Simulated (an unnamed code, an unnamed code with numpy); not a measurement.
## GaP: gap against imposed strain, fitted and tested on a withheld row

System: GaP, 1 Ga and 1 P in the cell. From the study “GaP under biaxial strain, [001] free”.

Method: DFT r2SCAN, spin-orbit coupling, plane waves, PAW; PAW set soft_1 (unnamed code). Settings shared by all rows: cutoff 500 eV, 8×8×8 k-mesh. Under compression the gap changes by -115 meV for each per cent of compression (line through 5 points, worst residual 1 meV). Under tension the gap changes by -153 meV for each per cent of tension (line through 5 points, worst residual 3 meV). Semilocal functionals usually give gaps that are too small, and light masses that are too light along with them.

In-plane strain imposed, axis [001] free.

Results; the value marked ? is withheld:

```tsv
imposed strain	gap (eV)
-0.02	?
-0.015	1.6484
-0.01	1.7061
-0.005	1.7630
0	1.8193
0.005	1.7488
0.01	1.6727
0.015	1.5932
0.02	1.5150
```

Q: What gap should the row at imposed strain = -0.02 hold? Fit a suitable law to the other rows.

**Law.** Strain of this kind splits degenerate edges, and another branch bounds the gap on each side of zero, so two straight lines meet in a kink at x = 0, where x is the imposed strain. In symbols, E_g = c0 + c1 min(x, 0) + c2 max(x, 0), with gap in eV.

**Fit.** Least squares on 8 rows gives c0 = 1.82219, c1 = 11.6105 and c2 = -15.2539.

```tsv
imposed strain	computed	fit	computed − fit
-0.015	1.6484	1.64803	0.00037
-0.01	1.7061	1.70609	0.00001
-0.005	1.7630	1.76414	-0.00114
0	1.8193	1.82219	-0.00289
0.005	1.7488	1.74592	0.00288
0.01	1.6727	1.66965	0.00305
0.015	1.5932	1.59338	-0.00018
0.02	1.5150	1.51711	-0.00211
```

The gap moves by -116 meV for each per cent of compression and by -153 meV for each per cent of tension.

**Prediction.** At imposed strain = -0.02 the law predicts 1.58998 eV. The computed value is 1.5901 eV, 0.00012 above the prediction (under 0.1 % of it). The row lies beyond the fitted rows, so this is an extrapolation. The miss is smaller than the rms residual of the fit, 0.00200.

Wall times in the study that this comes from, which may hold more runs than are used here (unnamed code, r2SCAN, spin-orbit, GaP, 2 atoms, cutoff 500 eV), all on 4 threads of AMD EPYC (Zen 3), shared host:

| run | k-mesh | dense mesh | runs | wall time |
| --- | --- | --- | --- | --- |
| SCF | 6×6×6 | – | 1 | 6.2 s |
| cell relaxation | 8×8×8 | – | 2 | 18 to 32 s each |
| SCF | 8×8×8 | – | 13 | 8.2 to 15 s each |
| SCF, dense-mesh levels and bands, from a saved state | 8×8×8 | 14×14×14 | 1 | 27 s |
| SCF and states at listed k-points, from a saved state | 8×8×8 | – | 24 | 11 to 65 s each |
| SCF, dense-mesh levels and bands, from a saved state | 8×8×8 | 12×12×12 | 8 | 40 to 50 s each |

Each time is that of one step. Some steps read the files of earlier runs, which need not all be listed here.

[Launcher and loader lines and one remark on files are left out of these logs.]

[Logs are printed without paths, hosts, clocks, repeated set-up lines and the standing remarks that a program may print on its own settings, such as how far it seeks lower states.]

[Hosts, paths, dates, database ids (printed as entryN), source tags and the programs' standing remarks are cut or masked in the printed files.]
